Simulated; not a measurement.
# Formation energy and levels of the complex V_Mg-Te_S in MgSc2S4 (Fd-3m), part 2 of 2

Charge states of V_Mg-Te_S in MgSc2S4 (Fd-3m), set against the band edges. Model: a cell of 56 host atoms with 1 site emptied and Te put on another atom's site.

Place-levels on PBEsol runs: charge-transition levels and formation energies with image-charge correction and potential alignment at the atomic sites.

So far: The starting structure; Charge states.

## (3) Levels against the band edges, PBEsol

A charged cell interacts with its images and the background, and its potential has another zero than the host's. place-levels removes the first by a point-charge model, screened by the static dielectric constant since the ions have relaxed around the charge, and the second by comparing potentials at atoms far from the defect.

The host is a run of the defect-free crystal in the same cutoffs, grids and k-points, so that basis and sampling errors cancel in part in the differences. Its band edges come from a run of the primitive cell that searches the zone for them. Chemical potentials are energies per atom of Mg (hcp), S (S12 rings, Pnnm, not the stable S8 form) and Te (trigonal tellurium), run with the same functional and cutoff.

File levels.point.yaml:

```yaml
host:
  run: host.point.run
  levels_from: { run: edges.point.run }
states: [qm3_M1.point.run, qm2.point.run, qm2_M2.point.run, qm1_M1.point.run, q0.point.run, q0_M2.point.run, qp1_M1.point.run]
geometry_from:
  qm3_M1.point.run: qm3_M1.relax.run
  qm2.point.run: qm2.relax.run
  qm2_M2.point.run: qm2_M2.relax.run
  qm1_M1.point.run: qm1_M1.relax.run
  q0.point.run: q0.relax_smeared.run
  q0_M2.point.run: q0_M2.relax.run
  qp1_M1.point.run: qp1_M1.relax.run
  host.point.run: host.relax.run
chemical_potentials:
  Mg:
    energy: -1912.053531
    dataset: "<sha256 of the dataset>"
  S:
    energy: -884.879081
    dataset: "<sha256 of the dataset>"
  Te:
    energy: -6901.512744
    dataset: <sha256 of the dataset>
epsilon: 6.61
static_epsilon: 15.67
vertical:
  - { from: qm3_M1.point.run, to: qm3_M1.point_neutral.run }
  - { from: qm2.point.run, to: qm2.point_neutral.run }
  - { from: qm2_M2.point.run, to: qm2_M2.point_neutral.run }
  - { from: qm1_M1.point.run, to: qm1_M1.point_neutral.run }
  - { from: qp1_M1.point.run, to: qp1_M1.point_neutral.run }
```

The run is started by

```sh
dft place-levels levels.point.yaml -- --threads 4 --pin off --max-ram 14131MiB
```

Numbers of over 12 decimals in the logs are rounded to 6 here.

What it wrote:

```text
[... repeated set-up lines and file paths are left out, and long positions are rounded to six places ...]
(+1/0) 0.560 eV above the valence edge, 0.903 eV under the conduction edge; not on the lower envelope
(0/-1) 0.395 eV above the valence edge, 1.069 eV under the conduction edge; not on the lower envelope
(-1/-2) 0.630 eV above the valence edge, 0.834 eV under the conduction edge
(-2/-3) 1.472 eV above the valence edge (+2.150 eV without the band-filling correction), in the conduction band
(+1/-1) 0.478 eV above the valence edge, 0.986 eV under the conduction edge: charges between them are lowest nowhere
formation energy of charge +1: +5.247 eV with the Fermi level at the valence edge
formation energy of charge 0: +5.807 eV with the Fermi level at the valence edge
formation energy of charge -1: +6.202 eV with the Fermi level at the valence edge
formation energy of charge -2: +6.832 eV with the Fermi level at the valence edge
formation energy of charge -3: +8.304 eV with the Fermi level at the valence edge
vertical -3 to 0: no energy, since no alignment is typed
  the change from vertical[0].from (qm3_M1.point.run) to vertical[0].to (qm3_M1.point_neutral.run): by its potential at epsilon 6.61 it stands at 0.397 0.605 0.605, with an rms radius of about 5.7 Å (3.3 3.3 3.3 Å across the planes of the cell's vectors); [...]
vertical -2 to 0: no energy, since no alignment is typed
  the change from vertical[1].from (qm2.point.run) to vertical[1].to (qm2.point_neutral.run): by its potential at epsilon 6.61 it stands at 0.353 0.651 0.651, with an rms radius of about 4.5 Å (2.6 2.6 2.6 Å across the planes of the cell's vectors); [...]
vertical -2 to 0: no energy, since no alignment is typed
  the change from vertical[2].from (qm2_M2.point.run) to vertical[2].to (qm2_M2.point_neutral.run): by its potential at epsilon 6.61 it stands at 0.435 0.559 0.561, with an rms radius of about 6.4 Å (3.7 3.7 3.7 Å across the planes of the cell's vectors); [...]
vertical -1 to 0: no energy, since no alignment is typed
  the change from vertical[3].from (qm1_M1.point.run) to vertical[3].to (qm1_M1.point_neutral.run): by its spins about the atoms it stands at 0.347 0.657 0.659, with an rms radius of about 3.7 Å (2.0 2.2 2.2 Å across the planes of the cell's vectors); [...]
vertical +1 to 0: no energy, since no alignment is typed
  the change from vertical[4].from (qp1_M1.point.run) to vertical[4].to (qp1_M1.point_neutral.run): by its potential at epsilon 6.61 it stands at 0.182 0.653 0.659, with an rms radius of about 3.4 Å (1.6 1.6 2.6 Å across the planes of the cell's vectors); [...]
  edges by pbesol of host.levels_from (edges.point.run), its mesh sampled to repeats of 37.41 Å (the valence edge +0.133 eV and the conduction edge -0.382 eV from those of the host's own run), gap 1.464 eV; the host is sampled to repeats of 29.93 Å
  the defect's cells are sampled to repeats of 29.93 Å, like sampling
  charge +1: -81602.3903 eV with its correction of +0.110 eV, at epsilon 15.67, aligned at sites: -0.0129 eV, mean over 24 atomic sites at or beyond 5.29 Å from the defect at [0.3165, 0.6835, 0.6835], with -0.009932 for the charge's moments and without [...]
  charge 0: +0.000 eV for its dipole among its images, +0.037 omitted
  charge -1: -81589.5818 eV with its correction of +0.151 eV, at epsilon 15.67, aligned at sites: -0.0070 eV, mean over 24 atomic sites at or beyond 5.29 Å from the defect at [0.3165, 0.6835, 0.6835], with -0.006851 for the charge's moments and without [...]
  states[3] (qm1_M1.point.run): levels filled in part (TS 0.004 eV): its energy is of no whole electron's
  charge -2: -81583.0255 eV with its correction of +0.489 eV, at epsilon 15.67, aligned at sites: +0.0111 eV, mean over 24 atomic sites at or beyond 5.29 Å from the defect at [0.3165, 0.6835, 0.6835], with -0.006484 for the charge's moments and without [...]
  charge -3: -81574.9487 eV with its correction of +0.785 eV, at epsilon 15.67, aligned at sites: +0.1124 eV, mean over 24 atomic sites at or beyond 5.29 Å from the defect at [0.3165, 0.6835, 0.6835], with -0.005429 for the charge's moments and without [...]
  charge 0: states[4] (q0.point.run) stands 0.069 eV higher, with a moment of 0.00 μB against 2.00
  states[4] (q0.point.run): levels filled in part (TS 0.016 eV): its energy is of no whole electron's
  charge -2: states[2] (qm2_M2.point.run) stands 1.411 eV higher, with a moment of 2.00 μB against 0.00
  states[2] (qm2_M2.point.run): levels filled in part (TS 0.005 eV): its energy is of no whole electron's
  of states[6] (qp1_M1.point.run): it parts from the run at its places by a charge that spreads by about 2.6 Å along one vector (1.8 Å or more is wide), by its potential at epsilon 6.61, taken for that of held ions (one typed too small widens it), where the [...]
  of states[5] (q0_M2.point.run): its alignment with the host at atomic sites is doubtful: the mean over the far sites moves by +0.0752 eV from their farther parts to their nearer, more than 0.05 eV. [...]
  of states[3] (qm1_M1.point.run): it parts from the run at its places by a charge that spreads by about 2.2 Å along one vector (1.8 Å or more is wide), by the spins about the atoms, where the cell does not tell a trapped carrier from a band state. [...]
  of states[1] (qm2.point.run): it parts from the run at its places by a charge that spreads by about 2.6 Å along one vector (1.8 Å or more is wide), by its potential at epsilon 6.61, taken for that of held ions (one typed too small widens it), where the cell [...]
  of states[0] (qm3_M1.point.run): it parts from the run at its places by a charge that spreads by about 3.3 Å along one vector (1.8 Å or more is wide), by its potential at epsilon 6.61, taken for that of held ions (one typed too small widens it), where the [...]
  of states[4] (q0.point.run): its alignment with the host at atomic sites is doubtful: the mean over the far sites moves by +0.0664 eV from their farther parts to their nearer, more than 0.05 eV. [...]
  of states[2] (qm2_M2.point.run): it parts from the run at its places by a charge that spreads by about 3.7 Å along one vector (1.8 Å or more is wide), by its potential at epsilon 6.61, taken for that of held ions (one typed too small widens it), where the [...]
  of vertical[0].from (qm3_M1.point.run): its displacements don't fall off away from the defect: farther atoms stand 0.026 Å off the host's places. [...]
  vertical[0].to (qm3_M1.point_neutral.run): levels filled in part (TS 0.026 eV): its energy is of no whole electron's
  of vertical[0].to (qm3_M1.point_neutral.run): its displacements don't fall off away from the defect: farther atoms stand 0.026 Å off the host's places. [...]
  of vertical[1].from (qm2.point.run): it parts from the run at its places by a charge that spreads by about 2.6 Å along one vector (1.8 Å or more is wide), by its potential at epsilon 6.61, taken for that of held ions (one typed too small widens it), where [...]
  vertical[1].to (qm2.point_neutral.run): levels filled in part (TS 0.027 eV): its energy is of no whole electron's
  vertical[2].from (qm2_M2.point.run): levels filled in part (TS 0.005 eV): its energy is of no whole electron's
  of vertical[2].from (qm2_M2.point.run): its displacements don't fall off away from the defect: farther atoms stand 0.024 Å off the host's places. [...]
  vertical[2].to (qm2_M2.point_neutral.run): levels filled in part (TS 0.018 eV): its energy is of no whole electron's
  of vertical[2].to (qm2_M2.point_neutral.run): its displacements don't fall off away from the defect: farther atoms stand 0.024 Å off the host's places. [...]
  vertical[3].from (qm1_M1.point.run): levels filled in part (TS 0.004 eV): its energy is of no whole electron's
  of vertical[3].from (qm1_M1.point.run): it parts from the run at its places by a charge that spreads by about 2.2 Å along one vector (1.8 Å or more is wide), by the spins about the atoms, where the cell does not tell a trapped carrier from a band state. [...]
  vertical[3].to (qm1_M1.point_neutral.run): levels filled in part (TS 0.018 eV): its energy is of no whole electron's
  of vertical[4].from (qp1_M1.point.run): its displacements don't fall off away from the defect: farther atoms stand 0.035 Å off the host's places. [...]
  of vertical[4].to (qp1_M1.point_neutral.run): its displacements don't fall off away from the defect: farther atoms stand 0.035 Å off the host's places. [...]
```

It took 1.7 s on 4 threads of AMD EPYC 7571, shared host.

Under PBEsol the gap is 1.46 eV, (+1/0) 0.56, (0/−1) 0.39, (−1/−2) 0.63, (−2/−3) 1.47 (outside the gap) (with band filling) eV; the steps are inverted, so the lowest state changes at (+1/−1) 0.48 eV.

Levels between the charges placed, in eV above the valence top:

```csv
,gap (eV),(+1/0),(0/−1),(−1/−2),(−2/−3)
PBEsol,1.46,0.56,0.39,0.63,1.47
```

Corrections by state:

```csv
charge,moment (μB),image terms and alignment (eV),band filling (eV),ε used,"over the lowest of its charge, as the program ranks them, band filling apart (eV)"
+1,1.0,0.110,-,15.67,0.000
0,2.0,0.000,-,-,0.000
−1,1.0,0.151,-,15.67,0.000
−2,0.0,0.489,-,15.67,0.000
−3,1.0,0.785,-0.678,15.67,0.000
0,0.0,0.000,-,-,0.069
−2,2.0,0.318,-,15.67,1.411
```

The charged structures listed were also run neutral, and place-levels reads from each pair, by the potential or the spins, how wide the charge is by which they differ; that can be the carrier of either run.

```
charge  rms radius (Å)  spread where it is widest against the cell (Å)  wide from (Å)  reading
    +1             3.4                                            2.56           1.83     wide
    −1             3.7                                            2.23           1.83     wide
    −2             4.5                                            2.63           1.83     wide
    −3             5.7                                            3.26           1.83     wide
```

The neutral runs of these pairs need not share the spin of the lowest neutral state, and very wide values only mean spread over the cell.

From the program's caveats on the states, each cut to its opening words:

- charge +1 (1 μB), −2: it parts from the run at its places by a charge that spreads by about 2.6 Å along one vector (1.8 Å or more is wide), by its potential at epsilon 6.61, taken [...]
- charge +1 (1 μB): its alignment with the host at atomic sites is doubtful: the mean over the far sites moves by +0.0819 eV from their farther parts to their nearer, more than [...]
- charge +1 (1 μB): the far atoms show a dipole or second moment of the defect's charge, for which the correction takes or leaves out 0.054 eV: further moments aren't read, and [...]
- charge +1 (1 μB): its displacements don't fall off away from the defect: farther atoms stand 0.035 Å off the host's places
- charge 0 (2 μB): its alignment with the host at atomic sites is doubtful: the mean over the far sites moves by +0.0752 eV from their farther parts to their nearer, more than [...]
- charge 0 (2 μB): its displacements don't fall off away from the defect: farther atoms stand 0.017 Å off the host's places
- charge −1 (1 μB): it parts from the run at its places by a charge that spreads by about 2.2 Å along one vector (1.8 Å or more is wide), by the spins about the atoms, where the [...]
- charge −1 (1 μB): its alignment with the host at atomic sites is doubtful: the mean over the far sites moves by +0.0591 eV from their farther parts to their nearer, more than [...]
- charge −3 (1 μB): it parts from the run at its places by a charge that spreads by about 3.3 Å along one vector (1.8 Å or more is wide), by its potential at epsilon 6.61, taken [...]
- charge −3 (1 μB): a band-filling correction moves a carrier to the host's band edge, which changes its energy by -0.678 eV
- charge −3 (1 μB): its displacements don't fall off away from the defect: farther atoms stand 0.026 Å off the host's places
- charge 0: its alignment with the host at atomic sites is doubtful: the mean over the far sites moves by +0.0664 eV from their farther parts to their nearer, more than [...]
- charge −2 (2 μB): it parts from the run at its places by a charge that spreads by about 3.7 Å along one vector (1.8 Å or more is wide), by its potential at epsilon 6.61, taken [...]
- charge −2 (2 μB): its displacements don't fall off away from the defect: farther atoms stand 0.024 Å off the host's places

Chemical potentials of the elements' reference phases, run alike. Formation energy by charge state (elemental references; gap 1.46 eV):

| charge | at valence top (eV) | at conduction bottom (eV) | correction included (eV) |
| --- | --- | --- | --- |
| +1 | 5.25 | 6.71 | 0.11 |
| 0 | 5.81 | 5.81 | 0.00 |
| −1 | 6.20 | 4.74 | 0.15 |
| −2 | 6.83 | 3.90 | 0.49 |
| −3 | 8.30 | 3.91 | 0.11 |

```csv
Fermi level (eV),lowest formation energy (eV)
0.00,5.25
0.13,5.38
0.27,5.51
0.40,5.65
0.53,5.67
0.66,5.50
0.80,5.23
0.93,4.97
1.06,4.70
1.20,4.44
1.33,4.17
1.46,3.90
```

## (4) Levels against the band edges, LDA

LDA on the same structure is run to see how far the result rests on the functional, though not on the errors that semilocal functionals share; the sampling changes too, to one point at (¼, ¼, ¼), so differences hold both changes.

File qm3_M1.lda/input.yaml:

```yaml
crystal:
  checkpoint: "../qm3_M1.relax.run"
  host: checkpoint
total_charge: -3
basis:
  ecutwfc: 420
  xc_grid: 2
hamiltonian:
  xc: lda
kpoints:
  mp_grid: { grid: [1, 1, 1], shift: [0.25, 0.25, 0.25] }
magnetization:
  spin_polarized: true
  initial_magnetization: 1
  spin_locking: { lock_magnetization: hard }
scf:
  occupations: { method: fermi_dirac, width: 0.01 }
  max_iter: 80
output:
  forces: true
  eigenvalues: true
  charged_corrections:
    epsilon: 6.61
    static_epsilon: 15.67
    defect_position: [0.316541, 0.683459, 0.683459]
checkpoint:
  write: "../qm3_M1.lda.run"
  compress: false
  write_wavefunctions: false
  write_every: 100000
```

The job ended after 2.5 min (4 threads; peak memory 3.4 GiB; 9.5 min of CPU time).

File levels.lda.yaml:

```yaml
host:
  run: host.lda.run
  levels_from: { run: edges.lda.run }
states: [qm3_M1.lda.run, qm2.lda.run, qm2_M2.lda.run, qm1_M1.lda.run, q0.lda.run, q0_M2.lda.run, qp1_M1.lda.run]
geometry_from:
  qm3_M1.lda.run: qm3_M1.relax.run
  qm2.lda.run: qm2.relax.run
  qm2_M2.lda.run: qm2_M2.relax.run
  qm1_M1.lda.run: qm1_M1.relax.run
  q0.lda.run: q0.relax_smeared.run
  q0_M2.lda.run: q0_M2.relax.run
  qp1_M1.lda.run: qp1_M1.relax.run
  host.lda.run: host.relax.run
chemical_potentials:
  Mg:
    energy: -1901.605549
    dataset: "<sha256 of the dataset>"
  S:
    energy: -869.479588
    dataset: "<sha256 of the dataset>"
  Te:
    energy: -6827.198172
    dataset: <sha256 of the dataset>
```

The run is started by

```sh
dft place-levels levels.lda.yaml -- --threads 4 --pin off --max-ram 14131MiB
```

What it wrote:

```text
[...]
(-1/-2) 0.597 eV above the valence edge, 0.767 eV under the conduction edge
[...]
formation energy of charge +1: +5.390 eV with the Fermi level at the valence edge
formation energy of charge 0: +5.959 eV with the Fermi level at the valence edge
formation energy of charge -1: +6.322 eV with the Fermi level at the valence edge
formation energy of charge -2: +6.919 eV with the Fermi level at the valence edge
formation energy of charge -3: +8.296 eV with the Fermi level at the valence edge
  edges by lda of host.levels_from (edges.lda.run), its mesh sampled to repeats of 37.41 Å (the valence edge +0.135 eV and the conduction edge -0.388 eV from those of the host's own run), gap 1.364 eV; the host is sampled to repeats of 14.96 Å
[... the lines on each state left out ...]
```

The job ended after 0.83 s (4 threads).

Under LDA the gap is 1.36 eV, (+1/0) 0.57, (0/−1) 0.36, (−1/−2) 0.60, (−2/−3) 1.38 (outside the gap) (with band filling) eV; the steps are inverted, so the lowest state changes at (+1/−1) 0.47 eV; the stage before (PBEsol, at other k-points) gave a gap of 1.46 eV and levels within 0.10 eV of these.

## (5) Side by side

Levels between neighbouring charges, in eV above each run's own valence top:

```
                                     gap (eV)  (+1/0)  (0/−1)  (−1/−2)  (−2/−3)  CPU time a state at this stage (restarts are quicker than cold starts)
         PBEsol, 2×2×2 shifted mesh      1.46    0.56    0.39     0.63     1.47                                                                  27 min
LDA on PBEsol structures, (¼, ¼, ¼)      1.36    0.57    0.36     0.60     1.38                                                                 8.4 min
```

## (6) Outcome

| Quantity | Value |
| --- | --- |
| gap of the host | 1.46 eV (PBEsol) |
| level (plus 1/0) | 0.56 eV above the valence top, not a change between lowest states |
| level (0/minus 1) | 0.39 eV above the valence top, not a change between lowest states |
| level (minus 1/minus 2) | 0.63 eV above the valence top |
| level (minus 2/minus 3) | 1.47 eV above the valence top, past the conduction bottom (2.15 eV above the valence top without the band-filling term) |
| level (plus 1/minus 1) | 0.48 eV above the valence top |
| lowest of the charges placed, just above the valence top (0.02 eV) | +1 |
| lowest of the charges placed, just below the conduction bottom (0.02 eV) | −2 |
| lowest formation energy at mid-gap of the charges run, elemental references | 5.37 eV |

In words: Of the charges placed (−3, −2, −1, 0 and +1), the lowest changes at 0.48 eV (+1/−1) and 0.63 eV (−1/−2) above the valence top, in a gap of 1.46 eV. (+1/−1) passes over charge 0, which lies 0.08 eV above the two there; a lower structure or spin state of it, if missed, would change that. Charges above +1 were not placed, so these runs say nothing of levels that involve them. States placed: +1 at 1 μB; 0 at 2 μB and 0 μB; −1 at 1 μB; −2 at 0 μB and 2 μB; −3 at 1 μB. Other spin states or structures, where not listed, weren't placed. The program finds carriers beyond a band edge of the host and adds a band-filling term at charge −3 (-0.68 eV); steps to such a charge show no bound level, and a defect level inside a band would be read the same way. Te is taken at its element; compounds, which aren't counted here, bound the chemical potentials and would shift these formation energies. The program doubts the alignment of potentials for at least one state, a sign that the cell is small. What this leaves open: PBEsol makes the gap too small and tends to spread out bound carriers; spin–orbit coupling, which can matter with heavy atoms, is left out; force components of up to 0.14 eV/Å remain in a run at the final settings.

[Logs are printed without paths, hosts, clocks, repeated set-up lines and the standing remarks that a program may print on its own settings, such as how far it seeks lower states.]

[Hosts, paths, dates, database ids (printed as entryN), source tags and the programs' standing remarks are cut or masked in the printed files.]

[Where a table of states has a column of steps, it counts the stored structures, which are thinned; the runs took as many ionic steps or more.]

[A defect's name tells the site on which it was built; relaxed atoms can leave that site.]

[For some hosts the program warned that the k-mesh of the response run may be too coarse for force constants and the static dielectric constant; such warnings are not shown here.]
